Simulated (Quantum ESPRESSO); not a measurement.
# AlN: band edges against volume

How do the gap and the masses of AlN follow its volume? The cell was relaxed beforehand at this level; its volume lies 3.7 % under that of the starting entry.

Method: DFT LDA, scalar-relativistic, plane waves, GBRV ultrasoft pseudopotentials, in Quantum ESPRESSO 7.5.

Report form: the programs' logs are mostly left out.

## 1. The starting structure

It takes space group P6_3/mmc (No. 194, hexagonal). The conventional cell has a = 3.280 Å, b = 3.280 Å, c = 4.112 Å, α = 90.00°, β = 90.00°, γ = 120.00°. Nearest to Al lie 5 N at 1.89 to 2.06 Å. N has 5 Al at 1.89 to 2.06 Å nearest. Farther neighbours and most contacts between anions are not listed.

## 2. Ground state

The ground state of the cell from which the strained cells are made.

scf.in reads:

```
 &control
    calculation='scf',
    prefix='x',
    outdir='./tmp',
    pseudo_dir='./pseudo',
    tprnfor=.true.,
    tstress=.true.,
 /
 &system
    ibrav=0,
    nat=4,
    ntyp=2,
    ecutwfc=45.0,
    ecutrho=270.0,
    occupations='fixed',
    nbnd=10,
 /
 &electrons
    conv_thr=1.0d-12,
    mixing_beta=0.7,
    electron_maxstep=100,
 /
ATOMIC_SPECIES
 Al     26.9815  Al.upf
 N      14.0070  N.upf
CELL_PARAMETERS angstrom
     3.280043132    0.000000000    0.000000000
    -1.640021566    2.840600678    0.000000000
     0.000000000    0.000000000    4.111649598
ATOMIC_POSITIONS crystal
 Al     0.333333333   0.666666667   0.750000000
 Al     0.666666667   0.333333333   0.250000000
 N      0.333333333   0.666666667   0.250000000
 N      0.666666667   0.333333333   0.750000000
K_POINTS automatic
 6 6 4 0 0 0
```

Launch:

```bash
$ OMP_NUM_THREADS=1 mpirun -n 4 pw.x -nk 4 -in scf.in > scf.out
```

Elapsed: 3.7 s, on 4 MPI ranks of Arm Neoverse V1, shared host; peak memory 0.08 GiB.

A gap read on the k-mesh alone can miss the band edges.

This step gave:

* free energy: -734.9601 eV
* energy per atom: -183.7400 eV
* volume per atom: 9.577 Å³
* pressure: 0.02367 GPa
* gap on the ground-state mesh: 3.585 eV

At this level the gap is 3.59 eV on the k-mesh of the self-consistent run, which can miss the band edges.

## 3. Cell, V/V0 = 1

The geometry is relaxed under the constraints or the target pressure that the input names.

The unstrained member of the series.

relax.in, as its differences from scf.in of step 2:

```diff
@@ -1,3 +1,3 @@
  &control
-    calculation='scf',
+    calculation='vc-relax',
     prefix='x',
@@ -7,2 +7,5 @@
     tstress=.true.,
+    forc_conv_thr=1.5d-04,
+    etot_conv_thr=1.0d-06,
+    nstep=40,
  /
@@ -14,9 +17,16 @@
     ecutrho=270.0,
-    occupations='fixed',
-    nbnd=10,
+    occupations='smearing',
+    smearing='gaussian',
+    degauss=0.001,
  /
  &electrons
-    conv_thr=1.0d-12,
+    conv_thr=1.0d-10,
     mixing_beta=0.7,
     electron_maxstep=100,
+ /
+ &ions
+ /
+ &cell
+    press_conv_thr=0.1,
+    cell_dofree='shape',
  /
```

Launch:

```bash
$ OMP_NUM_THREADS=1 mpirun -n 4 pw.x -nk 4 -in relax.in > relax.out
```

It took 6.1 s on 4 MPI ranks; peak memory 0.09 GiB; 24 s of CPU time.

Little changed from the start: no atom moved by 0.005 Å and no cell edge by 0.1 %.

The pressure is 0.02 GPa.

## 4. Band edges, V/V0 = 1

Central differences along 13 directions give the curvature at each extremum. Two step lengths are used, which the caption names.

bands.in reads:

```
 &control
  verbosity = 'high'
    calculation='bands',
    prefix='x',
    outdir='./tmp',
    pseudo_dir='./pseudo',
 /
 &system
  nbnd = 18
    ibrav=0,
    nat=4,
    ntyp=2,
    ecutwfc=45.0,
    ecutrho=270.0,
    occupations='smearing',
    smearing='gaussian',
    degauss=0.001,
 /
 &electrons
  diago_full_acc = .true.
  diago_thr_init = 1.0d-9
    conv_thr=1.0d-10,
    mixing_beta=0.7,
    electron_maxstep=100,
 /
  ATOMIC_SPECIES
 Al     26.9815  Al.upf
 N      14.0070  N.upf
CELL_PARAMETERS angstrom
     3.280043132    0.000000000    0.000000000
    -1.640021566    2.840600678    0.000000000
     0.000000000    0.000000000    4.111649598
ATOMIC_POSITIONS crystal
 Al     0.333333333   0.666666667   0.750000000
 Al     0.666666667   0.333333333   0.250000000
 N      0.333333333   0.666666667   0.250000000
 N      0.666666667   0.333333333   0.750000000
K_POINTS crystal
 159
   0.000000000  0.000000000  0.000000000 1
   0.004176281 -0.002088140  0.000000000 1
   0.000000000  0.003616765  0.000000000 1
   0.000000000  0.000000000  0.005235115 1
   0.002953076  0.001080901  0.000000000 1
   0.002953076 -0.004033977  0.000000000 1
   0.002953076 -0.001476538  0.003701785 1
   0.002953076 -0.001476538 -0.003701785 1
      [... 151 more points cut here ...]
```

Launch:

```bash
$ OMP_NUM_THREADS=1 mpirun -n 4 pw.x -nk 4 -in bands.in > bands.out
```

Run time: 9 s. Hardware: 4 MPI ranks; peak memory 0.09 GiB; 36 s of CPU time.

Principal masses from central differences at 0.008 and 0.03 1/Å; none where several bands meet, where no mass tensor could be fitted or where the gap at the point is too small for a parabola; 0.04 and 0.08 1/Å away from Γ, extrapolated to zero step, since the plane-wave count jumps with k. Band extrema:

```tsv
band	point	k1	k2	k3	valleys in the zone	degeneracy	E - E_VBM (eV)	direct gap there (eV)	m1 (m_e)	m2 (m_e)	m3 (m_e)	DOS mass of one valley (m_e)	conductivity mass (m_e)	non-parabolicity (1/eV)
conduction	Γ	0	0	0	1	1	3.585	3.585	0.322	0.322	0.369	0.337	0.336	-
conduction	M	0	0.5	0	3	1	3.809	5.226	0.291	0.724	0.89	0.572	0.505	-
valence	Γ	0	0	0	1	1	0	3.585	0.306	0.909	0.909	0.632	0.549	-
```

The gap is 3.585 eV.

## 5. Cell, V/V0 = 0.98

The volume is imposed; shape and ions relax where symmetry leaves them free.

The cell differs from the one that the last finished run ended in (a 3.280 → 3.258 Å, b 3.280 → 3.258 Å, c 4.112 → 4.084 Å).

relax.in: that of step 3 with these lines changed.

```diff
@@ -36,5 +36,5 @@
 CELL_PARAMETERS angstrom
-     3.280043132    0.000000000    0.000000000
-    -1.640021566    2.840600678    0.000000000
-     0.000000000    0.000000000    4.111649598
+     3.258028757    0.000000000    0.000000000
+    -1.629014378    2.821535670    0.000000000
+     0.000000000    0.000000000    4.084053803
 ATOMIC_POSITIONS crystal
```

Launch:

```bash
$ OMP_NUM_THREADS=1 mpirun -n 4 pw.x -nk 4 -in relax.in > relax.out
```

Wall time 9.8 s (4 MPI ranks); peak memory 0.17 GiB.

Step by step:

```tsv
step	energy less that of the first step (eV)	largest force (eV/Å)	volume (Å³)
1	0.0000	0.0000	37.54
2	-0.0002	0.0000	37.54
3	-0.0002	0.0000	37.54
4	-0.0002	0.0000	37.54
5	-0.0002	0.0000	37.54
```

```tsv
conventional cell, symmetrised	before	after	change
a (Å)	3.258	3.261	+0.1 %
b (Å)	3.258	3.261	+0.1 %
c (Å)	4.084	4.076	-0.2 %
volume (Å³/atom)	9.39	9.39	-0.0 %
```

The pressure is 4.72 GPa.

The cell shrank by 0.0 % in volume.

## 6. Band edges, V/V0 = 0.98

bands.in reads:

```
 &control
  verbosity = 'high'
    calculation='bands',
    prefix='x',
    outdir='./tmp',
    pseudo_dir='./pseudo',
 /
 &system
  nbnd = 18
    ibrav=0,
    nat=4,
    ntyp=2,
    ecutwfc=45.0,
    ecutrho=270.0,
    occupations='smearing',
    smearing='gaussian',
    degauss=0.001,
 /
 &electrons
  diago_full_acc = .true.
  diago_thr_init = 1.0d-9
    conv_thr=1.0d-10,
    mixing_beta=0.7,
    electron_maxstep=100,
 /
  ATOMIC_SPECIES
 Al     26.9815  Al.upf
 N      14.0070  N.upf
CELL_PARAMETERS angstrom
     3.261336314    0.000000000    0.000000000
    -1.630668157    2.824400099    0.000000000
     0.000000000    0.000000000    4.075774134
ATOMIC_POSITIONS crystal
 Al     0.333333333   0.666666667   0.750000000
 Al     0.666666667   0.333333333   0.250000000
 N      0.333333333   0.666666667   0.250000000
 N      0.666666667   0.333333333   0.750000000
K_POINTS crystal
 159
   0.000000000  0.000000000  0.000000000 1
   0.004152462 -0.002076231  0.000000000 1
   0.000000000  0.003596138  0.000000000 1
   0.000000000  0.000000000  0.005189437 1
   0.002936234  0.001074736  0.000000000 1
   0.002936234 -0.004010971  0.000000000 1
   0.002936234 -0.001468117  0.003669486 1
   0.002936234 -0.001468117 -0.003669486 1
      [... 151 more points cut here ...]
```

Launch:

```bash
$ OMP_NUM_THREADS=1 mpirun -n 4 pw.x -nk 4 -in bands.in > bands.out
```

Run time: 9 s. Hardware: 4 MPI ranks; peak memory 0.17 GiB; 36 s of CPU time.

Principal masses from central differences at 0.008 and 0.03 1/Å; none where several bands meet, where no mass tensor could be fitted or where the gap at the point is too small for a parabola; 0.04 and 0.08 1/Å away from Γ, extrapolated to zero step, since the plane-wave count jumps with k. Band extrema:

```tsv
band	point	k1	k2	k3	valleys in the zone	degeneracy	E - E_VBM (eV)	direct gap there (eV)	m1 (m_e)	m2 (m_e)	m3 (m_e)	DOS mass of one valley (m_e)	conductivity mass (m_e)	non-parabolicity (1/eV)
conduction	Γ	0	0	0	1	1	3.74	3.74	0.33	0.33	0.392	0.35	0.348	-
conduction	M	0.5	0.5	0	3	1	3.868	5.277	0.296	0.729	0.889	0.577	0.51	-
valence	Γ	0	0	0	1	1	0	3.74	0.318	0.897	0.897	0.635	0.558	-
```

The gap is 3.740 eV, +155 meV against the first member of the series.

## 7. Cell, V/V0 = 1.02

The cell differs from the one that the last finished run ended in (a 3.261 → 3.302 Å, b 3.261 → 3.302 Å, c 4.076 → 4.139 Å).

relax.in: that of step 5 with these lines changed.

```diff
@@ -36,5 +36,5 @@
 CELL_PARAMETERS angstrom
-     3.258028757    0.000000000    0.000000000
-    -1.629014378    2.821535670    0.000000000
-     0.000000000    0.000000000    4.084053803
+     3.301765905    0.000000000    0.000000000
+    -1.650882953    2.859413151    0.000000000
+     0.000000000    0.000000000    4.138879859
 ATOMIC_POSITIONS crystal
```

Launch:

```bash
$ OMP_NUM_THREADS=1 mpirun -n 4 pw.x -nk 4 -in relax.in > relax.out
```

It took 10 s on 4 MPI ranks; peak memory 0.18 GiB; 41 s of CPU time.

The steps of the relaxation:

```tsv
step	energy less that of the first step (eV)	largest force (eV/Å)	volume (Å³)
1	0.0000	0.0000	39.08
2	-0.0001	0.0000	39.08
3	-0.0002	0.0000	39.08
4	-0.0002	0.0000	39.08
5	-0.0002	0.0000	39.08
```

```tsv
conventional cell, symmetrised	before	after	change
a (Å)	3.302	3.298	-0.1 %
b (Å)	3.302	3.298	-0.1 %
c (Å)	4.139	4.149	+0.2 %
volume (Å³/atom)	9.77	9.77	-0.0 %
```

The pressure is -4.20 GPa.

The cell shrank by 0.0 % in volume.

## 8. Band edges, V/V0 = 1.02

bands.in reads:

```
 &control
  verbosity = 'high'
    calculation='bands',
    prefix='x',
    outdir='./tmp',
    pseudo_dir='./pseudo',
 /
 &system
  nbnd = 18
    ibrav=0,
    nat=4,
    ntyp=2,
    ecutwfc=45.0,
    ecutrho=270.0,
    occupations='smearing',
    smearing='gaussian',
    degauss=0.001,
 /
 &electrons
  diago_full_acc = .true.
  diago_thr_init = 1.0d-9
    conv_thr=1.0d-10,
    mixing_beta=0.7,
    electron_maxstep=100,
 /
  ATOMIC_SPECIES
 Al     26.9815  Al.upf
 N      14.0070  N.upf
CELL_PARAMETERS angstrom
     3.297707673    0.000000000    0.000000000
    -1.648853837    2.855898619    0.000000000
     0.000000000    0.000000000    4.149072922
ATOMIC_POSITIONS crystal
 Al     0.333333333   0.666666667   0.750000000
 Al     0.666666667   0.333333333   0.250000000
 N      0.333333333   0.666666667   0.250000000
 N      0.666666667   0.333333333   0.750000000
K_POINTS crystal
 159
   0.000000000  0.000000000  0.000000000 1
   0.004198772 -0.002099386  0.000000000 1
   0.000000000  0.003636243  0.000000000 1
   0.000000000  0.000000000  0.005282764 1
   0.002968980  0.001086722  0.000000000 1
   0.002968980 -0.004055702  0.000000000 1
   0.002968980 -0.001484490  0.003735478 1
   0.002968980 -0.001484490 -0.003735478 1
      [... 151 more points cut here ...]
```

Launch:

```bash
$ OMP_NUM_THREADS=1 mpirun -n 4 pw.x -nk 4 -in bands.in > bands.out
```

Wall time 9.1 s (4 MPI ranks); peak memory 0.18 GiB.

Principal masses from central differences at 0.008 and 0.03 1/Å; none where several bands meet, where no mass tensor could be fitted or where the gap at the point is too small for a parabola; 0.04 and 0.08 1/Å away from Γ, extrapolated to zero step, since the plane-wave count jumps with k. Band extrema:

```tsv
band	point	k1	k2	k3	valleys in the zone	degeneracy	E - E_VBM (eV)	direct gap there (eV)	m1 (m_e)	m2 (m_e)	m3 (m_e)	DOS mass of one valley (m_e)	conductivity mass (m_e)	non-parabolicity (1/eV)
conduction	Γ	0	0	0	1	1	3.43	3.43	0.314	0.314	0.348	0.325	0.325	-
conduction	M	0.5	0.5	0	3	1	3.749	5.182	0.286	0.721	0.894	0.569	0.5	-
valence	Γ	0	0	0	1	1	0	3.43	0.294	0.923	0.923	0.63	0.538	-
```

The gap is 3.430 eV, -156 meV against the first member of the series.

## 9. Cell, V/V0 = 0.96

The cell differs from the one that the last finished run ended in (a 3.298 → 3.236 Å, b 3.298 → 3.236 Å, c 4.149 → 4.056 Å).

relax.in: that of step 7 with these lines changed.

```diff
@@ -36,5 +36,5 @@
 CELL_PARAMETERS angstrom
-     3.301765905    0.000000000    0.000000000
-    -1.650882953    2.859413151    0.000000000
-     0.000000000    0.000000000    4.138879859
+     3.235712791    0.000000000    0.000000000
+    -1.617856395    2.802209476    0.000000000
+     0.000000000    0.000000000    4.056079954
 ATOMIC_POSITIONS crystal
```

Launch:

```bash
$ OMP_NUM_THREADS=1 mpirun -n 4 pw.x -nk 4 -in relax.in > relax.out
```

Run time: 9.8 s. Hardware: 4 MPI ranks; peak memory 0.18 GiB.

The steps of the relaxation:

```tsv
step	energy less that of the first step (eV)	largest force (eV/Å)	volume (Å³)
1	0.0000	0.0000	36.78
2	-0.0005	0.0000	36.78
3	-0.0007	0.0000	36.78
4	-0.0007	0.0000	36.78
5	-0.0008	0.0000	36.78
```

```tsv
conventional cell, symmetrised	before	after	change
a (Å)	3.236	3.242	+0.2 %
b (Å)	3.236	3.242	+0.2 %
c (Å)	4.056	4.041	-0.4 %
volume (Å³/atom)	9.19	9.19	-0.0 %
```

The pressure is 9.91 GPa.

The cell shrank by 0.0 % in volume.

## 10. Band edges, V/V0 = 0.96

bands.in reads:

```
 &control
  verbosity = 'high'
    calculation='bands',
    prefix='x',
    outdir='./tmp',
    pseudo_dir='./pseudo',
 /
 &system
  nbnd = 18
    ibrav=0,
    nat=4,
    ntyp=2,
    ecutwfc=45.0,
    ecutrho=270.0,
    occupations='smearing',
    smearing='gaussian',
    degauss=0.001,
 /
 &electrons
  diago_full_acc = .true.
  diago_thr_init = 1.0d-9
    conv_thr=1.0d-10,
    mixing_beta=0.7,
    electron_maxstep=100,
 /
  ATOMIC_SPECIES
 Al     26.9815  Al.upf
 N      14.0070  N.upf
CELL_PARAMETERS angstrom
     3.241854249    0.000000000    0.000000000
    -1.620927124    2.807528134    0.000000000
     0.000000000    0.000000000    4.040726612
ATOMIC_POSITIONS crystal
 Al     0.333333333   0.666666667   0.750000000
 Al     0.666666667   0.333333333   0.250000000
 N      0.333333333   0.666666667   0.250000000
 N      0.666666667   0.333333333   0.750000000
K_POINTS crystal
 159
   0.000000000  0.000000000  0.000000000 1
   0.004127657 -0.002063829  0.000000000 1
   0.000000000  0.003574656  0.000000000 1
   0.000000000  0.000000000  0.005144813 1
   0.002918694  0.001068316  0.000000000 1
   0.002918694 -0.003987011  0.000000000 1
   0.002918694 -0.001459347  0.003637932 1
   0.002918694 -0.001459347 -0.003637932 1
      [... 151 more points cut here ...]
```

Launch:

```bash
$ OMP_NUM_THREADS=1 mpirun -n 4 pw.x -nk 4 -in bands.in > bands.out
```

Run time: 8.9 s. Hardware: 4 MPI ranks; peak memory 0.18 GiB.

Principal masses from central differences at 0.008 and 0.03 1/Å; none where several bands meet, where no mass tensor could be fitted or where the gap at the point is too small for a parabola; 0.04 and 0.08 1/Å away from Γ, extrapolated to zero step, since the plane-wave count jumps with k. Band extrema:

```tsv
band	point	k1	k2	k3	valleys in the zone	degeneracy	E - E_VBM (eV)	direct gap there (eV)	m1 (m_e)	m2 (m_e)	m3 (m_e)	DOS mass of one valley (m_e)	conductivity mass (m_e)	non-parabolicity (1/eV)
conduction	Γ	0	0	0	1	1	3.895	3.895	0.339	0.339	0.415	0.363	0.361	-
conduction	M	0.5	0.5	0	3	1	3.927	5.333	0.301	0.734	0.887	0.581	0.516	-
valence	Γ	0	0	0	1	1	0	3.895	0.33	0.885	0.885	0.636	0.566	-
```

The gap is 3.895 eV, +310 meV against the first member of the series.

## 11. Cell, V/V0 = 1.04

The cell differs from the one that the last finished run ended in (a 3.242 → 3.323 Å, b 3.242 → 3.323 Å, c 4.041 → 4.166 Å).

relax.in: that of step 9 with these lines changed.

```diff
@@ -36,5 +36,5 @@
 CELL_PARAMETERS angstrom
-     3.235712791    0.000000000    0.000000000
-    -1.617856395    2.802209476    0.000000000
-     0.000000000    0.000000000    4.056079954
+     3.323206544    0.000000000    0.000000000
+    -1.661603272    2.877981290    0.000000000
+     0.000000000    0.000000000    4.165756455
 ATOMIC_POSITIONS crystal
```

Launch:

```bash
$ OMP_NUM_THREADS=1 mpirun -n 4 pw.x -nk 4 -in relax.in > relax.out
```

The job ended after 11 s (4 MPI ranks; peak memory 0.19 GiB; 45 s of CPU time).

The pressure is -8.01 GPa.

## 12. Band edges, V/V0 = 1.04

bands.in reads:

```
 &control
  verbosity = 'high'
    calculation='bands',
    prefix='x',
    outdir='./tmp',
    pseudo_dir='./pseudo',
 /
 &system
  nbnd = 18
    ibrav=0,
    nat=4,
    ntyp=2,
    ecutwfc=45.0,
    ecutrho=270.0,
    occupations='smearing',
    smearing='gaussian',
    degauss=0.001,
 /
 &electrons
  diago_full_acc = .true.
  diago_thr_init = 1.0d-9
    conv_thr=1.0d-10,
    mixing_beta=0.7,
    electron_maxstep=100,
 /
  ATOMIC_SPECIES
 Al     26.9815  Al.upf
 N      14.0070  N.upf
CELL_PARAMETERS angstrom
     3.314275266    0.000000000    0.000000000
    -1.657137633    2.870246576    0.000000000
     0.000000000    0.000000000    4.188238390
ATOMIC_POSITIONS crystal
 Al     0.333333333   0.666666667   0.750000000
 Al     0.666666667   0.333333333   0.250000000
 N      0.333333333   0.666666667   0.250000000
 N      0.666666667   0.333333333   0.750000000
K_POINTS crystal
 159
   0.000000000  0.000000000  0.000000000 1
   0.004219866 -0.002109933  0.000000000 1
   0.000000000  0.003654511  0.000000000 1
   0.000000000  0.000000000  0.005332631 1
   0.002983896  0.001092182  0.000000000 1
   0.002983896 -0.004076078  0.000000000 1
   0.002983896 -0.001491948  0.003770739 1
   0.002983896 -0.001491948 -0.003770739 1
      [... 151 more points cut here ...]
```

Launch:

```bash
$ OMP_NUM_THREADS=1 mpirun -n 4 pw.x -nk 4 -in bands.in > bands.out
```

Run time: 9.3 s. Hardware: 4 MPI ranks; peak memory 0.19 GiB; 37 s of CPU time.

Principal masses from central differences at 0.008 and 0.03 1/Å; none where several bands meet, where no mass tensor could be fitted or where the gap at the point is too small for a parabola; 0.04 and 0.08 1/Å away from Γ, extrapolated to zero step, since the plane-wave count jumps with k. Band extrema:

```tsv
band	point	k1	k2	k3	valleys in the zone	degeneracy	E - E_VBM (eV)	direct gap there (eV)	m1 (m_e)	m2 (m_e)	m3 (m_e)	DOS mass of one valley (m_e)	conductivity mass (m_e)	non-parabolicity (1/eV)
conduction	Γ	0	0	0	1	1	3.273	3.273	0.307	0.307	0.328	0.314	0.314	-
conduction	M	0.5	0.5	0	3	1	3.691	5.143	0.282	0.718	0.898	0.566	0.495	-
valence	Γ	0	0	0	1	1	0	3.273	0.281	0.937	0.937	0.627	0.527	-
```

The gap is 3.273 eV, -312 meV against the first member of the series.

## 13. Cell, V/V0 = 0.94

The cell differs from the one that the last finished run ended in (a 3.314 → 3.213 Å, b 3.314 → 3.213 Å, c 4.188 → 4.028 Å).

relax.in: that of step 11 with these lines changed.

```diff
@@ -36,5 +36,5 @@
 CELL_PARAMETERS angstrom
-     3.323206544    0.000000000    0.000000000
-    -1.661603272    2.877981290    0.000000000
-     0.000000000    0.000000000    4.165756455
+     3.213084688    0.000000000    0.000000000
+    -1.606542344    2.782612965    0.000000000
+     0.000000000    0.000000000    4.027714830
 ATOMIC_POSITIONS crystal
```

Launch:

```bash
$ OMP_NUM_THREADS=1 mpirun -n 4 pw.x -nk 4 -in relax.in > relax.out
```

Run time: 7.9 s. Hardware: 4 MPI ranks; peak memory 0.19 GiB; 31 s of CPU time.

The pressure is 15.67 GPa.

## 14. Band edges, V/V0 = 0.94

bands.in reads:

```
 &control
  verbosity = 'high'
    calculation='bands',
    prefix='x',
    outdir='./tmp',
    pseudo_dir='./pseudo',
 /
 &system
  nbnd = 18
    ibrav=0,
    nat=4,
    ntyp=2,
    ecutwfc=45.0,
    ecutrho=270.0,
    occupations='smearing',
    smearing='gaussian',
    degauss=0.001,
 /
 &electrons
  diago_full_acc = .true.
  diago_thr_init = 1.0d-9
    conv_thr=1.0d-10,
    mixing_beta=0.7,
    electron_maxstep=100,
 /
  ATOMIC_SPECIES
 Al     26.9815  Al.upf
 N      14.0070  N.upf
CELL_PARAMETERS angstrom
     3.221588160    0.000000000    0.000000000
    -1.610794080    2.789977187    0.000000000
     0.000000000    0.000000000    4.006480361
ATOMIC_POSITIONS crystal
 Al     0.333333333   0.666666667   0.750000000
 Al     0.666666667   0.333333333   0.250000000
 N      0.333333333   0.666666667   0.250000000
 N      0.666666667   0.333333333   0.750000000
K_POINTS crystal
 159
   0.000000000  0.000000000  0.000000000 1
   0.004101853 -0.002050927  0.000000000 1
   0.000000000  0.003552309  0.000000000 1
   0.000000000  0.000000000  0.005101209 1
   0.002900448  0.001061638  0.000000000 1
   0.002900448 -0.003962086  0.000000000 1
   0.002900448 -0.001450224  0.003607100 1
   0.002900448 -0.001450224 -0.003607100 1
      [... 151 more points cut here ...]
```

Launch:

```bash
$ OMP_NUM_THREADS=1 mpirun -n 4 pw.x -nk 4 -in bands.in > bands.out
```

Run time: 7.2 s. Hardware: 4 MPI ranks; peak memory 0.19 GiB.

Principal masses from central differences at 0.008 and 0.03 1/Å; none where several bands meet, where no mass tensor could be fitted or where the gap at the point is too small for a parabola; 0.04 and 0.08 1/Å away from Γ, extrapolated to zero step, since the plane-wave count jumps with k. Band extrema:

```tsv
band	point	k1	k2	k3	valleys in the zone	degeneracy	E - E_VBM (eV)	direct gap there (eV)	m1 (m_e)	m2 (m_e)	m3 (m_e)	DOS mass of one valley (m_e)	conductivity mass (m_e)	non-parabolicity (1/eV)
conduction	Γ	0	0	0	1	1	4.05	4.05	0.349	0.349	0.439	0.377	0.375	-
conduction	M	0.5	0.5	0	3	1	3.987	5.393	0.306	0.739	0.886	0.585	0.522	-
valence	Γ	0	0	0	1	1	0	4.05	0.341	0.873	0.873	0.638	0.574	-
```

The gap is 3.987 eV, +401 meV against the first member of the series.

(Part 1 of 2 ends here.)

[Launcher and loader lines and one remark on files are left out of these logs.]

[Logs are printed without paths, hosts, clocks, repeated set-up lines and the standing remarks that a program may print on its own settings, such as how far it seeks lower states.]

[Hosts, paths, dates, database ids (printed as entryN), source tags and the programs' standing remarks are cut or masked in the printed files.]
